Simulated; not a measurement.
## AlAs (F-43m): refractive index against wavelength

The refractive index of AlAs (F-43m) below the direct gap (2.05 eV on the mesh) is read from one computed spectrum, n = √(Re ε).

Symmetry: F-43m, No. 216, cubic system. The conventional cell has a = 5.661 Å, b = 5.661 Å, c = 5.661 Å, α = 90.00°, β = 90.00°, γ = 90.00°. As on site c has 4 Al at 2.45 Å as nearest neighbours. Around Al on site a lie 4 As at 2.45 Å.

Method: PBE, independent particles, k-mesh 12×12×12 with interpolation inside its cells, Gaussian parameter 0.2 eV.

Launch of the response step: `dft run input.yaml --threads 4 --pin off --max-ram 8192MiB --backend cpu --events-out ev --progress --plain --runs-dir out`. The run took 6 s, on 4 threads of Intel(R) Xeon(R) Platinum 8375C CPU @ 2.90GHz (Ice Lake), on a shared host.

| wavelength (nm) | photon energy E (eV) | n |
| --- | --- | --- |
| 3000 | 0.413 | 3.1565 |
| 2000 | 0.620 | 3.1738 |
| 1550 | 0.800 | 3.1950 |
| 1310 | 0.946 | 3.2170 |
| 1064 | 1.165 | 3.2588 |
| 850 | 1.459 | ? |

In the single-oscillator model n² − 1 = E₀E_d/(E₀² − E²), so 1/(n² − 1) = E₀/E_d − E²/(E₀E_d) is linear in E².

Working, on the rows shown:

| x = E² (eV²) | y = 1/(n² − 1) |
| --- | --- |
| 0.170801 | 0.111564 |
| 0.384302 | 0.110217 |
| 0.639837 | 0.108601 |
| 0.895757 | 0.106962 |
| 1.35784 | 0.103953 |

Means: x̄ = 0.68971, ȳ = 0.10826. Σ(x − x̄)(y − ȳ) = -0.005474, Σ(x − x̄)² = 0.8539. Slope = -0.005474 / 0.8539 = -0.006411; intercept = ȳ − slope · x̄ = 0.11268. Turned back into n, the line misses the rows shown by at most 0.00033.

Fill in the last column of the withheld row.

At x = 2.1276 the line gives y = 0.099041, that is 3.3312. The run gave 3.3353, so the extrapolation is off by 0.0041, 2 % of the range in the table.

Refitted with all rows, the slope is -0.006536 and the intercept 0.11275. These give E₀ = √(intercept/−slope) = 4.15 eV and E_d = E₀/intercept = 36.8 eV; E₀ is 2.0 times the direct gap. The electronic limit at long wavelengths, without lattice vibrations, is n = √(1 + 1/intercept) = 3.141. Excitons are left out and so are local fields; PBE gaps are as a rule too small. Spin-orbit coupling is left out.
